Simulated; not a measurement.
# GdB2Rh3: exchange against strain, a fit and a prediction

How does one exchange coupling of GdB2Rh3 follow strain? One row of the series is withheld as a test of the fit.

Main program and level: unnamed code; PBEsol with U = 6 eV on Gd f; plane-wave spin-polarised DFT, collinear, default PAW files, exchange couplings from one run's states.

### 1. The starting structure

Symmetry: P6/mmm, No. 191, hexagonal system. Conventional cell: a = 5.403 Å, b = 5.403 Å, c = 3.112 Å, α = 90.00°, β = 90.00°, γ = 120.00°. Nearest to Gd lie 2 Gd at 3.11 Å and 12 Rh at 3.12 Å and 6 B at 3.12 Å. Nearest to B lie 6 Rh at 2.20 Å and 5 B at 3.11 to 3.12 Å and 3 Gd at 3.12 Å. Nearest to Rh lie 4 B at 2.20 Å and 6 Rh at 2.70 to 3.11 Å and 4 Gd at 3.12 Å. Farther neighbours are not listed.

### 2. The reference run

input.yaml

```yaml
crystal:
  lattice:
    - [5.403, 0.0, 0.0]
    - [-2.7015, 4.6791352566, 0.0]
    - [0.0, 0.0, 3.112]
  atoms:
    - { symbol: Gd, position: [0.0, 0.0, 0.0], spin: 7.1 }
    - { symbol: B, position: [0.3333333333, 0.6666666667, 0.0] }
    - { symbol: B, position: [0.6666666667, 0.3333333333, 0.0] }
    - { symbol: Rh, position: [0.5, 0.0, 0.5] }
    - { symbol: Rh, position: [0.5, 0.5, 0.5] }
    - { symbol: Rh, position: [0.0, 0.5, 0.5] }
magnetization:
  spin_polarized: true
kpoints:
  mp_grid: { grid: [8, 8, 12] }
  band_path:
    path:
      - [0.0, 0.0, 0.0]
      - [0.5, 0.0, 0.0]
      - [0.3333333333, 0.3333333333, 0.0]
      - [0.0, 0.0, 0.0]
      - [0.0, 0.0, 0.5]
      - [0.5, 0.0, 0.5]
      - [0.3333333333, 0.3333333333, 0.5]
    npoints: 11
hamiltonian:
  xc: pbesol
  hubbard:
    sites: [{ species: Gd, l: f, u_eff: 6.0 }]
    projectors: ortho-atomic
scf:
  occupations: { method: fermi_dirac, width: 0.1 }
  lower_state_search: "off"
output:
  write_bands: true
  eigenstates:
    nscf_kmesh: { grid: [8, 8, 12] }
    top_band: c114
    exchange_couplings: { magnetic: [{ species: Gd }] }
checkpoint:
  read: ground.run
```

Launch:

```bash
dft run input.yaml --threads 4 --pin off --max-ram 15360MiB --backend cpu --events-out ev --progress --plain --runs-dir out
```

Numbers of over 12 decimals in the logs are rounded to 6 here.

Log:

```text
[...]
k-point 1 ↑: bands = [... 34 lower, 17.1485, 17.1485, 17.4898, 17.4898, 17.8873, 18.4454, 18.4454, 19.2986, ... 8 higher]
  k-point 2 ↑: bands = [... 34 lower, 17.2316, 17.2316, 17.2738, 17.2738, 17.7349, 18.8450, 18.8450, 19.3042, ... 8 higher]
  k-point 69 ↓: bands = [... 34 lower, 18.4285, 19.0109, 20.9975, 21.9130, 22.1506, 22.1799, 22.3088, 22.4056, ... 8 higher]
Occupation matrices written to <dir>
[key lines of the parts left out:]
SCF converged after 2 iterations
Magnetization: 7.1716 μB (41.0858 up, 33.9142 down)
Free energy (F): -28553.771981 eV
Fermi energy:    18.822676 eV
```

Elapsed: 10 min, on 4 threads of Arm Neoverse V2, shared host; peak memory 3.5 GiB.

The state is ferromagnetic, the couplings are taken by the formula for constrained moments, and E = −Σ J_ij e_i·e_j over ordered pairs of unit vectors. The series follows the Gd–Gd pairs at 3.11 Å that are the strongest in this run. The other runs scale the cell and the atoms with it by 1 + ε, without relaxing, and converge the same order anew.

### 3. The series

| strain ε (%) | J (meV) | mean-field temperature (K) | largest moment (μB) | cheapest rotation on the mesh | gap |
| --- | --- | --- | --- | --- | --- |
| -4 | 4.946 | 143 | 7.12 | not negative | none |
| -2 | 4.299 | 129 | 7.12 | not negative | none |
| 0 | 3.808 | 118 | 7.13 | not negative | none |
| +2 | ? | ? | ? | ? | ? |
| +4 | 3.327 | 108 | 7.15 | not negative | none |

The cheapest rotation is the lowest energy of a small turn of the moments; a negative one marks a state that is not the lowest by its couplings. Wanted: J at strain ε = +2 %.

### 4. The fit

J is a net of several terms, and no law is assured; as a first guess try a power of the distance, |J| ∝ d^(−n), a straight line of ln|J| against ln(1 + ε): ln|J| = a + b ln(1 + ε), with n = −b.

| x = ln(1 + ε) | y = ln\|J\| | x − x̄ | y − ȳ | fit |
| --- | --- | --- | --- | --- |
| -0.04082 | 1.599 | -0.0354 | 0.200 | 1.572 |
| -0.02020 | 1.458 | -0.0148 | 0.0593 | 1.471 |
| 0 | 1.337 | 0.00545 | -0.0619 | 1.372 |
| 0.03922 | 1.202 | 0.0447 | -0.197 | 1.181 |

With x̄ = -0.005451 and ȳ = 1.399, least squares gives b = Σ(x − x̄)(y − ȳ)/Σ(x − x̄)² = -4.885 and a = ȳ − b x̄ = 1.372. At x = 0.01980 the line gives y = 1.276, so J = 3.58 meV.

### 5. What came out

* J predicted by the fit: 3.58 meV
* J of the withheld run: 3.50 meV
* mean-field temperature of the withheld run: 111 K
* largest moment of the withheld run: 7.14 μB
* its cheapest rotation and gap: not negative, none

What this shows: The fit predicts 3.58 meV, and the withheld run gave 3.50 meV: a miss of 2.2 %. The line holds the rows used within 4 % of J. The mean exponent is n = 4.9; between neighbouring rows it runs from 3.4 to 6.8.

Caveats: Computed site moments are counted inside spheres whose size follows the cell. Atoms were strained with the cell and not relaxed. Couplings of f moments are uncertain: rigid ones can be several times the constrained ones, and both can miss. Temperatures are mean-field values for classical spins, which lie above the model's own transition. Against total energies, these couplings put the other orders at 6.1 meV («antiferro q=(0,1/2,0) +−», self-consistent 6.2), 22 meV («antiferro q=(0,0,1/2) +−», self-consistent 22) and 21 meV («antiferro q=(0,1/2,1/2) +−», self-consistent 24) a magnetic atom above «ferro +» (free energies at a smearing of 0.1 eV; pairs out to 10.8 Å, the last 1 Å of which moves the sums by up to 0.45 meV; q in fractions of the reciprocal vectors of the smallest cell). The cell is a database entry; whether it is the phase that this substance takes at low temperature was not checked, so the results belong to this structure alone. The program's own search for lower states was off in the run that this rests on. The 4f shell is half filled, so it carries no orbital moment to first order.

[Logs and program files are shortened in this print: banners, set-up blocks, solver, clock and traceback lines can be left out without a mark of their own.]

[Logs are printed without paths, hosts, clocks, repeated set-up lines and the standing remarks that a program may print on its own settings, such as how far it seeks lower states.]

[Hosts, paths, dates, database ids (printed as entryN), source tags and the programs' standing remarks are cut or masked in the printed files.]

[Where a cell is said to come from a database of computed structures, the database is the Materials Project.]
